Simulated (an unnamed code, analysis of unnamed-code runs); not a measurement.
# Substitutional P in diamond: charge-transition level against experiment, part 2 of 2

Aim: the charge-transition level of substitutional P in diamond, to be set beside the measurement. Set-up: PBEsol, 64-site cell, PBEsol lattice, 420 eV, k: the single point 1/4 1/4 1/4 then 2x2x2 shifted 0.5 0.5 0.5. The model is a cell of 64 host atoms with 1 C taken out and 1 P put in. The level is the Fermi energy at which two charge states have equal formation energy, after a correction for the images of the charge. A local or semilocal functional is the cheapest first rung.

unnamed code; PBEsol, 64-site cell, PBEsol lattice, 420 eV, k: the single point 1/4 1/4 1/4 then 2x2x2 shifted 0.5 0.5 0.5.

So far: Starting point; Relaxation, charge +1.

## 3. Single point, charge +1

The relaxed structure is kept, and the final numbers are taken at the final level and k-points.

This step: plane-wave PAW DFT, PBEsol; single point of a defect supercell.

point0/input.yaml

```yaml
crystal:
  lattice:
    - [7.10761702, 0.0, 0.0]
    - [0.0, 7.10761702, 0.0]
    - [0.0, 0.0, 7.10761702]
  atoms:
    - { symbol: C, position: [-0.00304172, -0.00311063, 0.249093692] }
    - { symbol: C, position: [-0.003040814, 0.248566664, -0.002588741] }
[... 1 atom line left out ...]
    - { symbol: C, position: [0.236111163, 0.236038816, 0.236550661] }
[... 3 atom lines left out ...]
    - { symbol: P, position: [0.373894874, 0.373832012, 0.374385654] }
[... 12 atom lines left out ...]
    - { symbol: C, position: [0.120171676, 0.628103313, 0.374945574] }
[... 1 atom line left out ...]
    - { symbol: C, position: [0.374494155, 0.628094323, 0.12062539] }
[... 3 atom lines left out ...]
    - { symbol: C, position: [0.236648237, 0.511386442, 0.51190005] }
[... 3 atom lines left out ...]
    - { symbol: C, position: [0.3741591, 0.628131677, 0.628648102] }
[... 5 atom lines left out ...]
    - { symbol: C, position: [0.628170424, 0.120105524, 0.374942372] }
    - { symbol: C, position: [0.62816246, 0.374426789, 0.120629069] }
[... 3 atom lines left out ...]
    - { symbol: C, position: [0.511454332, 0.23658522, 0.511899264] }
[... 3 atom lines left out ...]
    - { symbol: C, position: [0.628196772, 0.374090583, 0.628647806] }
[... 2 atom lines left out ...]
    - { symbol: C, position: [0.51144005, 0.511372045, 0.237110606] }
[... 3 atom lines left out ...]
    - { symbol: C, position: [0.628191125, 0.628122591, 0.374607494] }
[... 10 atom lines left out ...]
    - { symbol: C, position: [0.874174091, 0.874105035, 0.874622976] }
  host:
    repeats: [2, 2, 2]
    atoms:
      - { symbol: C, position: [0.0, 0.0, 0.5] }
      - { symbol: C, position: [0.0, 0.5, 0.0] }
      # ... 6 more atoms of the perfect host
total_charge: 1
basis:
  ecutwfc: 420
  xc_grid: 2
hamiltonian:
  xc: pbesol
kpoints:
  mp_grid: { grid: [2, 2, 2], shift: [0.5, 0.5, 0.5] }
scf:
  occupations: { method: fermi_dirac, width: 0.01 }
  max_iter: 120
output:
  forces: true
  charged_corrections:
    epsilon: 5.87
    static_epsilon: 5.87
    defect_position: [0.375, 0.375, 0.375]
  eigenvalues: true
checkpoint:
  read: "../relax0.run"
  write: "../point0.run"
  compress: false
  write_wavefunctions: true
  write_every: 100000
```

Run with:

```console
dft run input.yaml --threads 2 --pin off --max-ram 3768MiB --backend cpu --events-out ev --progress --plain --runs-dir out
```

Numbers of over 12 decimals in the logs are rounded to 6 here.

Output:

```text
[...]
Warning: the atoms were moved onto the symmetric positions of the space group found under crystal.symmetry.tolerance 1.0e-5 (fractional; [...]
Warning: checkpoint.read: the run can stay near the saved state's solution: 44 site(s) moved relative to the saved geometry (max |Δs| = 2.935e-6 fractional); [...]
[...]
Crystal: 64 atoms, lattice volume = 359.064 Å³
Basis set: ecut = 420 eV, 7075 PW (Γ), exchange–correlation on 96×96×96 points (8 copies of the dense FFT grid, shifted against one another)
Bands: 192, of which v1, the nominal top of the filled ones, is band 128 counted from 1 (127 counted from 0)
Symmetry: 2 space group operations
[...]
k-points: 3 of 8 (time reversal used)
[...]
iter 1 solved again at ethr=7.69e-6 eV; its pass at ethr=3.10e-3 eV (dr2=1.97e-2 eV) is discarded
[...]
atom   4  C      0.13207493     0.13207493     0.13588871
  [... 3 atoms left out ...]
  atom   8  P     -0.04800760    -0.04800760    -0.05794303
  [... 14 atoms left out ...]
  atom  23  C     -0.07832253    -0.06887737    -0.05023949
  [... 3 atoms left out ...]
  atom  27  C      0.00265585     0.06363601     0.06639668
  [... 3 atoms left out ...]
  atom  31  C     -0.11695402    -0.05497136    -0.05466060
  [... 6 atoms left out ...]
  atom  38  C     -0.06887737    -0.07832253    -0.05023949
  [... 3 atoms left out ...]
  atom  42  C      0.06363601     0.00265585     0.06639668
  [... 3 atoms left out ...]
  atom  46  C     -0.05497136    -0.11695402    -0.05466060
  [... 2 atoms left out ...]
  atom  49  C      0.06371349     0.06371349     0.00492742
  [... 3 atoms left out ...]
  atom  53  C     -0.05408098    -0.05408098    -0.11611291
  [... 11 atoms left out ...]
  max |Σ_I F_I| component: 1.53e-5 eV/Å
--- Charged-cell corrections in eV (Makov–Payne, q = +1.000 e, ε = 5.870) ---
[...]
E_corr1          = +0.489626  (monopole, q²α_M/2εL)
[...]
--- Band table (eV) ---
[...]
[... further k-points left out ...]
[key lines of the parts left out:]
SCF converged after 6 iterations
Free energy (F): -16291.296533 eV
Fermi energy:    15.629967 eV
```

It took 12 s on 2 threads of Intel Xeon Platinum 8375C at 2.90GHz (Ice Lake), shared host; peak memory 1 GiB; 22 s of CPU time.

Read from the output:

```
free energy : -16291.2965 eV
```

The series, run alike:

| run | outcome | energy less the first (eV) | moment (μB) | time |
| --- | --- | --- | --- | --- |
| single point, charge +1 | converged | 0.0000 | 0.00 | 12 s |
| single point, charge 0 | converged | 18.0931 | 1.00 | 34 s |

## 4. Charge-transition levels

A charged cell feels its images and has its own zero of potential; this step corrects both and places the level between the host's band edges.

This step: place-levels on PBEsol runs: charge-transition levels with image-charge correction and potential alignment at the atomic sites.

levels.yaml

```yaml
host:
  run: host.point.run
states: [point0.run, point1.run]
geometry_from:
  point0.run: relax0.run
  point1.run: relax1.run
  host.point.run: host.relax.run
```

Run with:

```console
dft place-levels levels.yaml -- --threads 2 --pin off --max-ram 3768MiB
```

Output:

```text
(+1/0) 3.823 eV above the valence edge, 0.157 eV under the conduction edge
  edges by pbesol, gap 3.980 eV; the host is sampled to repeats of 20.10 Å
  the defect's cells are sampled to repeats of 20.10 Å, like sampling
  charge +1: -16290.5664 eV with its correction of +0.730 eV, at epsilon 5.87, aligned at sites: +0.2405 eV, mean over 35 atomic sites at or beyond 3.55 Å from the host's site at [0.3751, 0.3751, 0.3751] by the defect at [0.3750, 0.3750, 0.3750], with [...]
  charge 0: +0.000 eV for its dipole among its images, +0.000 omitted
  of states[0] (point0.run): how wide its charge is, is not read beside other atoms or cores, and a band state would take no correction. [...]
```

Wall time 0.14 s (2 threads).

Numbers from this step:

```
gap : 3.980 eV
```

## 5. What came out

| Quantity | Value |
| --- | --- |
| static dielectric constant used | 5.9 |
| band gap of the host | 3.98 eV |
| (plus 1/0) level below the conduction-band bottom | 0.16 eV |
| time of the whole chain | 2.4 min on 2 threads |

In words: (+1/0) level below the conduction-band bottom: computed 0.16 eV, measured 0.6 eV and 0.62 eV; 0.44 eV shallower than the nearest measurement. The level is counted in a gap of 3.98 eV, and the correction is screened by a dielectric constant of 5.9 from a linear-response run on the host (PBEsol). The bound state has a long tail, so in cells of 64 to 216 sites the impurity band still disperses by tenths of an eV and the level moves with cell and k-points. Levels hang on the band edges, which semilocal functionals place too close together. Limits: the periodic copies of the defect are only 7.1 Å apart.

[Logs are printed without paths, hosts, clocks, repeated set-up lines and the standing remarks that a program may print on its own settings, such as how far it seeks lower states.]

[Hosts, paths, dates, database ids (printed as entryN), source tags and the programs' standing remarks are cut or masked in the printed files.]

[For some hosts the program warned that the k-mesh of the response run may be too coarse for force constants and the static dielectric constant; such warnings are not shown here.]
